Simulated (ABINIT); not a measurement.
## Te2Mo (P6_3/mmc): G0W0 with and without spin-orbit coupling

Wanted: the effect of spin-orbit coupling on the quasiparticle gap of Te2Mo (P6_3/mmc).

Calculated with ABINIT 10.8.3; PBE and many-body steps on it, plane waves.

**The experiments to reproduce.**

- Gap 0.83 ± 0.05 eV: smallest (indirect) gap from electron and hole threshold voltage difference; ionic-liquid gated field-effect transistor; 270 K; film (exfoliated flakes 20-40 nm thick on SiO2/Si) (“Surface transport and band gap structure of exfoliated 2H-MoTe2 crystals”, 2014, arxiv:1407.1219).

- Gap 1.06 eV: direct gap at K (A transition); photoreflectance; 295 K; bulk crystal (commercial Bridgman-grown bulk crystal) (“Photoacoustic and modulated reflectance studies of indirect and direct band gap in van der Waals crystals”, 2017, pmc:5684221).

- Gap 0.88 ± 0.05 eV: indirect optical gap from extrapolated square root of absorption; phonon energy not resolved; optical transmission spectroscopy; 300 K; bulk crystal (exfoliated flakes 32 nm to 20 um thick, from chemical vapour transport crystal) (“Surface transport and band gap structure of exfoliated 2H-MoTe2 crystals”, 2014, arxiv:1407.1219).

- Gap 0.94 eV: indirect optical gap from PL (phonon-assisted emission peak); photoluminescence; 300 K; bulk crystal (thick exfoliated flake, about 50 layers or more) (“Direct versus indirect band gap emission and exciton-exciton annihilation in atomically thin molybdenum ditelluride (MoTe2)”, 2016, arxiv:1602.03071).

- Gap 1.03 eV: direct optical gap (A exciton hot luminescence) from PL; photoluminescence; 300 K; bulk crystal (thick exfoliated flake, about 50 layers or more) (“Direct versus indirect band gap emission and exciton-exciton annihilation in atomically thin molybdenum ditelluride (MoTe2)”, 2016, arxiv:1602.03071).

This is a selection; 1 further report is not listed.

This is a report of a sequence of runs, with most program output left out.

## Step 1: The starting structure

The structure is hexagonal, space group P6_3/mmc (No. 194). Conventional cell: a = 3.518 Å, b = 3.518 Å, c = 13.974 Å, α = 90.00°, β = 90.00°, γ = 120.00°. Nearest to Te lie 3 Mo at 2.72 Å. Nearest to Mo lie 6 Te at 2.72 Å. Farther neighbours and most contacts between anions are not listed.

The cell and positions come from the Crystallography Open Database and are kept as given unless a step says otherwise. Spin-orbit coupling is left out unless a step names it.

## Step 2: Empty states on the mesh, 3×3×1 mesh, 147 bands

This step: ABINIT 10.8.3; DFT, PBE, plane waves, norm-conserving pseudopotentials.

The sums over transitions need many empty states on a uniform mesh; this step solves for them.

run.abi

```
acell 3*1.0 Angstrom
rprim 
  3.518200000003 -0.000000000001 0.000000000000
  -1.759100000001 3.046850575598 0.000000000000
  0.000000000000 0.000000000000 13.973600000000
ntypat 2
znucl 52 42
natom 6
typat 1 1 1 1 2 2
xred 
  0.333333333333 0.666666666667 0.621000000000
  0.666666666667 0.333333333333 0.121000000000
  0.333333333333 0.666666666667 0.879000000000
  0.666666666667 0.333333333333 0.379000000000
  0.333333333333 0.666666666667 0.250000000000
  0.666666666667 0.333333333333 0.750000000000
pp_dirpath "pseudos"
pseudos "Te.upf, Mo.upf"
ecut 39
ngkpt 3 3 1
nshiftk 1
shiftk 0 0 0
kptopt 1
chksymbreak 0
iscf -2
irdden 1
istwfk *1
nband 147
nbdbuf 12
tolwfr 1e-09
nstep 60
prtvol 0
indata_prefix "in"
outdata_prefix "out"
tmpdata_prefix "tmp"
```

Started as:

```bash
OMP_NUM_THREADS=1 mpirun -n 3 abinit run.abi > log
```

Run time: 94 s. Hardware: 3 MPI ranks of Intel Xeon Platinum 8488C (Sapphire Rapids), shared host; peak memory 0.43 GiB.

Numbers from this step:

```
gap                                                           : 0.9742 eV
k of the valence top                                          : 0, 0, 0
k of the conduction bottom                                    : 0.3333, 0.3333, 0
least direct gap                                              : 1.039 eV
k points computed                                             : 3
lowest point of the top converged band, above the valence top : 27.55 eV
```

On this mesh the gap is 0.974 eV.

The density comes from a self-consistent run that is not shown.

## Step 3: Screening, 3×3×1 mesh, 135 bands, screening to 98 eV

The RPA dielectric matrix is built and inverted for each q.

This step: RPA screening on PBE, plane waves, norm-conserving pseudopotentials.

Changes to run.abi since step 2:

```diff
@@ -24,10 +24,11 @@
 chksymbreak 0
-iscf -2
-irdden 1
 istwfk *1
-nband 147
-nbdbuf 12
-tolwfr 1e-09
-nstep 60
-prtvol 0
+occopt 1
+irdwfk 1
+optdriver 3
+nband 135
+ecuteps 3.6
+inclvkb 0
+awtr 1
+symchi 1
 indata_prefix "in"
```

Started as:

```bash
OMP_NUM_THREADS=1 mpirun -n 4 abinit run.abi > log
```

It took 29 s on 4 MPI ranks; peak memory 1.4 GiB; 1.9 min of CPU time.

This step gave:

```
ε∞ with local fields, on this mesh, along the program's q direction : 21.43
the same without local fields                                       : 24.18
plasma frequency                                                    : 33.79 eV
plane waves in the screening matrix                                 : 329
```

Local fields lower ε∞ by 11 %. On a Γ-centred mesh this coarse the value itself is usually too large, while a short band sum pulls it down.

## Step 4: Scalar-relativistic

The self-energy is evaluated for the states that the input lists, and the levels follow from it, in one-shot runs by the linearised quasiparticle equation.

This step: G0W0 on PBE, plane waves, norm-conserving pseudopotentials.

Changes to run.abi since step 3:

```diff
@@ -27,8 +27,17 @@
 irdwfk 1
-optdriver 3
+optdriver 4
 nband 135
+gwcalctyp 0
+ecutsigx 39
+symsigma 1
+nkptgw 2
+kptgw 
+  0.0000000000 0.0000000000 0.0000000000
+  0.3333333333 0.3333333333 0.0000000000
+bdgw 
+  61 64
+  61 64
 ecuteps 3.6
-inclvkb 0
-awtr 1
-symchi 1
+irdscr 1
+ppmodel 1
 indata_prefix "in"
```

Run time: 12 s. Hardware: 4 MPI ranks; peak memory 1.4 GiB; 48 s of CPU time.

This step gave:

* G0W0 gap on the points computed: 1.425 eV
* starting gap on the mesh: 0.9742 eV
* k of the valence top: 0, 0, 0
* k of the conduction bottom: 0.3333, 0.3333, 0
* Z at the valence top: 0.781
* Z at the conduction bottom: 0.772
* least direct G0W0 gap on the computed points: 1.482 eV

The gap on the mesh goes from 0.97 eV to 1.42 eV, a correction of +0.45 eV.

## Step 5: Empty states on the mesh, 3×3×1 mesh, 296 bands

This step: DFT, PBE with spin-orbit coupling, plane waves, norm-conserving pseudopotentials.

Changes to run.abi since step 4:

```diff
@@ -19,2 +19,3 @@
 ecut 39
+nspinor 2
 ngkpt 3 3 1
@@ -24,20 +25,10 @@
 chksymbreak 0
+iscf -2
+irdden 1
 istwfk *1
-occopt 1
-irdwfk 1
-optdriver 4
-nband 135
-gwcalctyp 0
-ecutsigx 39
-symsigma 1
-nkptgw 2
-kptgw 
-  0.0000000000 0.0000000000 0.0000000000
-  0.3333333333 0.3333333333 0.0000000000
-bdgw 
-  61 64
-  61 64
-ecuteps 3.6
-irdscr 1
-ppmodel 1
+nband 296
+nbdbuf 26
+tolwfr 1e-09
+nstep 60
+prtvol 0
 indata_prefix "in"
```

Started as:

```bash
OMP_NUM_THREADS=1 mpirun -n 3 abinit run.abi > log
```

The job ended after 9.6 min (3 MPI ranks; peak memory 0.73 GiB; 29 min of CPU time).

Numbers from this step:

* gap: 0.9276 eV
* k of the valence top: 0, 0, 0
* k of the conduction bottom: 0.3333, 0.3333, 0
* least direct gap: 0.9725 eV
* k points computed: 3
* lowest point of the top converged band, above the valence top: 28.41 eV

On this mesh the gap is 0.928 eV.

The density comes from a self-consistent run that is not shown, made with spin-orbit coupling and fully relativistic files.

## Step 6: Screening, 3×3×1 mesh, 270 bands, screening to 98 eV

This step: RPA screening on PBE with spin-orbit coupling, plane waves, norm-conserving pseudopotentials.

Changes to run.abi since step 5:

```diff
@@ -25,10 +25,11 @@
 chksymbreak 0
-iscf -2
-irdden 1
 istwfk *1
-nband 296
-nbdbuf 26
-tolwfr 1e-09
-nstep 60
-prtvol 0
+occopt 1
+irdwfk 1
+optdriver 3
+nband 270
+ecuteps 3.6
+inclvkb 0
+awtr 1
+symchi 1
 indata_prefix "in"
```

Started as:

```bash
OMP_NUM_THREADS=1 mpirun -n 4 abinit run.abi > log
```

Run time: 4 min. Hardware: 4 MPI ranks; peak memory 4.4 GiB; 16 min of CPU time.

This step gave:

| Property | Result |
| --- | --- |
| ε∞ with local fields, on this mesh, along the program's q direction | 22.39 |
| the same without local fields | 25.22 |
| plasma frequency | 33.79 eV |
| plane waves in the screening matrix | 329 |

## Step 7: With spin-orbit coupling

This step: G0W0 on PBE with spin-orbit coupling, plane waves, norm-conserving pseudopotentials.

Changes to run.abi since step 6:

```diff
@@ -28,8 +28,17 @@
 irdwfk 1
-optdriver 3
+optdriver 4
 nband 270
+gwcalctyp 0
+ecutsigx 39
+symsigma 0
+nkptgw 2
+kptgw 
+  0.0000000000 0.0000000000 0.0000000000
+  0.3333333333 0.3333333333 0.0000000000
+bdgw 
+  121 128
+  121 128
 ecuteps 3.6
-inclvkb 0
-awtr 1
-symchi 1
+irdscr 1
+ppmodel 1
 indata_prefix "in"
```

Wall time 2.6 min (4 MPI ranks); peak memory 3.7 GiB.

This step gave:

```yaml
g0w0_gap_on_the_points_computed: 1.349 eV
starting_gap_on_the_mesh: 0.9276 eV
k_of_the_valence_top: 0, 0, 0
k_of_the_conduction_bottom: 0.3333, 0.3333, 0
z_at_the_valence_top: 0.778
z_at_the_conduction_bottom: 0.771
least_direct_g0w0_gap_on_the_computed_points: 1.411 eV
```

Against G0W0 in ABINIT (3×3×1 mesh, 135 bands, screening to 98 eV, Godby-Needs plasmon pole), the gap moves by −0.076 eV.

## Step 8: Side by side

Times are wall times on 4 MPI ranks of Intel Xeon Platinum 8488C (Sapphire Rapids), shared host, good to a factor of about two. A run's time includes the screening step that it read.

```tsv
run	mesh	bands	screening cutoff (eV)	DFT gap (eV)	gap on the mesh (eV)	direct (eV)	ε∞ used	time
scalar-relativistic	3×3×1	135	98	0.974	1.425	1.482	21.43	41 s
with spin-orbit coupling	3×3×1	270	98	0.928	1.349	1.411	22.39	6.6 min
```

## Step 9: Results

| Item | Value |
| --- | --- |
| scalar-relativistic | 1.425 eV |
| with spin-orbit coupling | 1.349 eV |
| known limits | not at the basis limit; screening head approximate; no spin-orbit coupling in some runs; coarse k mesh |

In words: With spin-orbit coupling: −0.076 eV against scalar-relativistic, −0.047 eV of it in the start. Against experiment, by with spin-orbit coupling: the gap of 1.35 eV lies +0.52 eV from the measured 0.83 ± 0.05 eV (indirect, 270 K, 2014); the direct gap of 1.41 eV lies +0.35 eV from the measured 1.06 eV (direct, 295 K, 2017); the gap of 1.35 eV lies +0.47 eV from the measured 0.88 ± 0.05 eV (indirect, 300 K, 2014); the gap of 1.35 eV lies +0.41 eV from the measured 0.94 eV (exciton, 300 K, 2016); the gap of 1.35 eV lies +0.32 eV from the measured 1.03 eV (exciton, 300 K, 2016). An exciton line or allowed optical edge lies below the quasiparticle gap by the binding energy; a forbidden edge can push the onset above it. These are gaps on the mesh, at modest bands and cutoff. The calculation has static nuclei and no excitons; a measured gap holds zero-point and thermal motion, which mostly lowers it. Bands and cutoff are finite, so the gap is not at the basis limit. The miss can reach some tenths of an eV and take either sign; the mesh is an error of its own. In the G0W0 runs levels were corrected at 2 k points alone, so a gap called «on the mesh» is the least over those, and an edge elsewhere would be missed. The 3×3×1 mesh is coarse for this cell, which bears on the long-range parts of exchange and screening. The long-wavelength limit of the screening leaves out the non-local commutator, which shifts ε∞.

[Paths, hosts, dates, memory and timing lines, banners, echoed tables and standing remarks are left out of the program output.]

[Logs are printed without paths, hosts, clocks, repeated set-up lines and the standing remarks that a program may print on its own settings, such as how far it seeks lower states.]

[Runs of the session that timed out or met a known fault of the program may be left out.]

[Hosts, paths, dates, database ids (printed as entryN), source tags and the programs' standing remarks are cut or masked in the printed files.]

[G0W0 gaps are taken among the corrected bands and points alone; a level outside them can change the order at an edge.]

[Where the unnamed code stands beside ABINIT at settings called matched, ABINIT's density can come from a denser mesh and the files from another edition; pairs whose starting gaps differed by over 0.03 eV were left out, so agreement reads better than it is.]
